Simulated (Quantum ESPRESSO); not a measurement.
# Magnetic state of NiPSe3 from several starts

Aim: find out which collinear order of NiPSe3 costs least.

Program: Quantum ESPRESSO 7.5. Level of theory: LDA; plane waves with GBRV 1.5 LDA potentials, no spin-orbit coupling. Results are calculated unless marked as measured.

Most raw output is cut from this account.

### Step 1. Starting point

Symmetry: C2/m, No. 12, monoclinic system. Conventional cell: a = 6.160 Å, b = 10.677 Å, c = 6.932 Å, α = 90.00°, β = 107.18°, γ = 90.00°. Nearest to Ni lie 6 Se at 2.50 to 2.51 Å. Nearest to P lie 1 P at 2.24 Å and 3 Se at 2.25 Å. Nearest to Se lie 1 P at 2.25 Å and 2 Ni at 2.50 Å. Nearest to Se lie 1 P at 2.25 Å and 2 Ni at 2.50 to 2.51 Å. Farther neighbours and most contacts between anions are not listed.

The cell comes from Materials Project 2023-11-01, a database of computed structures, and need not be the stable phase.

### Step 2. Start 1: ferro ++

The signs are those of the starting moments on the seeded atoms, the atoms that are given a moment.

Contents of pw.in:

```
&CONTROL
  calculation = 'scf'
  prefix = 'pwscf'
  outdir = './tmp'
  pseudo_dir = './pseudo'
  disk_io = 'nowf'
/
&SYSTEM
  ibrav = 0
  celldm(1) = 8
  nat = 10
  ntyp = 3
  ecutwfc = 40
  ecutrho = 280
  nbnd = 57
  occupations = 'smearing'
  smearing = 'fd'
  degauss = 0.00367493
  nspin = 2
  starting_magnetization(1) = 0.1111
  starting_magnetization(2) = 0
  starting_magnetization(3) = 0
/
&ELECTRONS
  conv_thr = 2d-08
  electron_maxstep = 150
  mixing_beta = 0.3
/
ATOMIC_SPECIES
Ni     58.6934 ni_lda_v1.4.uspp.F.UPF
P      30.9738 p_lda_v1.5.uspp.F.UPF
Se     78.9710 se_lda_v1.uspp.F.UPF
CELL_PARAMETERS alat
   0.7275873130345   -1.2610132980997    0.0000000000000
   0.7275873130345    1.2610132980997    0.0000000000000
  -0.4836572129840    0.0000000000000    1.5644662278394
ATOMIC_POSITIONS crystal
Ni      0.3333510000    0.6666490000    0.0000000000
Ni      0.6666490000    0.3333510000    0.0000000000
P       0.9435870000    0.9435870000    0.8307960000
P       0.0564130000    0.0564130000    0.1692040000
Se      0.2815500000    0.2815500000    0.7688510000
Se      0.7184500000    0.7184500000    0.2311490000
Se      0.9227560000    0.5644540000    0.7689520000
Se      0.5644540000    0.9227560000    0.7689520000
Se      0.0772440000    0.4355460000    0.2310480000
Se      0.4355460000    0.0772440000    0.2310480000
K_POINTS automatic
4 4 4 0 0 0
```

Run with:

```bash
$ OMP_NUM_THREADS=1 mpirun -n 4 pw.x -nk 4 -in pw.in > pw.out
```

Elapsed: 3.4 min, on 4 MPI ranks of Arm Neoverse V2, shared host; peak memory 1.2 GiB.

Spin moment in the atom's sphere by atom:

```csv
atom,spin moment in the atom's sphere (μB)
Ni1,0.0001
Ni2,0.0001
P3,0.0000
P4,0.0000
Se5,0.0000
Se6,0.0000
Se7,0.0000
Se8,0.0000
Se9,0.0000
Se10,0.0000
```

This step gave:

```
smearing term TS       : 0.05030 eV
magnetization          : 0 μB
absolute magnetization : 0 μB
final state            : non-magnetic
```

### Step 3. Run 2 (antiferro +−)

pw.in, as its differences from that of step 2:

```diff
@@ -11,6 +11,6 @@
   nat = 10
-  ntyp = 3
+  ntyp = 4
   ecutwfc = 40
   ecutrho = 280
-  nbnd = 57
+  nbnd = 55
   occupations = 'smearing'
@@ -20,4 +20,5 @@
   starting_magnetization(1) = 0.1111
-  starting_magnetization(2) = 0
+  starting_magnetization(2) = -0.1111
   starting_magnetization(3) = 0
+  starting_magnetization(4) = 0
 /
@@ -29,3 +30,4 @@
 ATOMIC_SPECIES
-Ni     58.6934 ni_lda_v1.4.uspp.F.UPF
+Ni1    58.6934 ni_lda_v1.4.uspp.F.UPF
+Ni2    58.6934 ni_lda_v1.4.uspp.F.UPF
 P      30.9738 p_lda_v1.5.uspp.F.UPF
@@ -37,4 +39,4 @@
 ATOMIC_POSITIONS crystal
-Ni      0.3333510000    0.6666490000    0.0000000000
-Ni      0.6666490000    0.3333510000    0.0000000000
+Ni1     0.3333510000    0.6666490000    0.0000000000
+Ni2     0.6666490000    0.3333510000    0.0000000000
 P       0.9435870000    0.9435870000    0.8307960000
```

Run time: 3.1 min. Hardware: 4 MPI ranks; peak memory 1.2 GiB; 13 min of CPU time.

Spin moment in the atom's sphere by atom:

```
atom  spin moment in the atom's sphere (μB)
 Ni1                                  0.546
 Ni2                                 -0.546
  P3                                  0.000
  P4                                  0.000
 Se5                                  0.000
 Se6                                  0.000
 Se7                                 -0.001
 Se8                                  0.001
 Se9                                  0.001
Se10                                 -0.001
```

Read from the output:

| Property | Result |
| --- | --- |
| smearing term TS | 0.03646 eV |
| magnetization | 0 μB |
| absolute magnetization | 1.527 μB |
| final state | antiferromagnetic |

### Step 4. Energies of the orders

An order is kept where moments of 0.15 μB or more survive with the typed signs; meshes match where a doubled cell samples the same k points as the first cell.

Orders:

| start | final state | typed order kept | energy over the lowest (meV a seeded atom) | largest site moment (μB) | net moment (μB a cell of the first run) | mesh matched | CPU time (s) |
| --- | --- | --- | --- | --- | --- | --- | --- |
| ferro ++ | non-magnetic | no | 4.563 | 0 | 0 | yes | 804.7 |
| antiferro +- | antiferromagnetic | yes | 0 | 0.5461 | 0 | yes | 750.8 |

### Step 5. The lowest state again, with its states saved

pw.in, as its differences from that of step 3:

```diff
@@ -5,3 +5,3 @@
   pseudo_dir = './pseudo'
-  disk_io = 'nowf'
+  disk_io = 'low'
 /
@@ -14,3 +14,3 @@
   ecutrho = 280
-  nbnd = 55
+  nbnd = 59
   occupations = 'smearing'
```

Run time: 3.2 min. Hardware: 4 MPI ranks; peak memory 1.2 GiB; 13 min of CPU time.

Read from the output:

| Quantity | Value |
| --- | --- |
| smearing term TS | 0.03641 eV |
| magnetization | 0 μB |
| absolute magnetization | 1.53 μB |
| final state | antiferromagnetic |
| largest moment | 0.5470 μB |

### Step 6. Projections on atomic orbitals

projwfc.x projects the saved states on orthogonalised atomic orbitals of the pseudopotential files.

Wall time 3.3 s (4 MPI ranks); peak memory 0.47 GiB.

```
atom  moment in the sphere (μB)  Löwdin moment (μB)  Löwdin charge (e)
 Ni1                      0.547               0.538             18.488
 Ni2                     -0.547              -0.538             18.488
  P3                      0.000               0.000              4.581
  P4                      0.000               0.000              4.581
 Se5                      0.000               0.000              5.851
 Se6                      0.000               0.000              5.851
 Se7                     -0.001              -0.002              5.843
 Se8                      0.001               0.002              5.843
 Se9                      0.001               0.002              5.843
Se10                     -0.001              -0.002              5.843
```

### Step 7. Outcome

| Property | Result |
| --- | --- |
| lowest state found | antiferromagnetic (from antiferro +-) |
| largest site moment | 0.546 μB |
| state without moments | 4.56 meV a seeded atom higher |

At this level spin polarisation gains little. 1 start lost its moments. The largest moment reads 0.55 μB in the sphere and 0.54 μB by Löwdin projection; a site moment hangs on how space is shared out. Only these 2 starts were compared; other wavevectors, canted and longer-period orders were not.

[Logs and program files are shortened in this print: banners, set-up blocks, solver, clock and traceback lines can be left out without a mark of their own.]

[Logs are printed without paths, hosts, clocks, repeated set-up lines and the standing remarks that a program may print on its own settings, such as how far it seeks lower states.]

[Hosts, paths, dates, database ids (printed as entryN), source tags and the programs' standing remarks are cut or masked in the printed files.]

[Where a cell is said to come from a database of computed structures, the database is the Materials Project.]
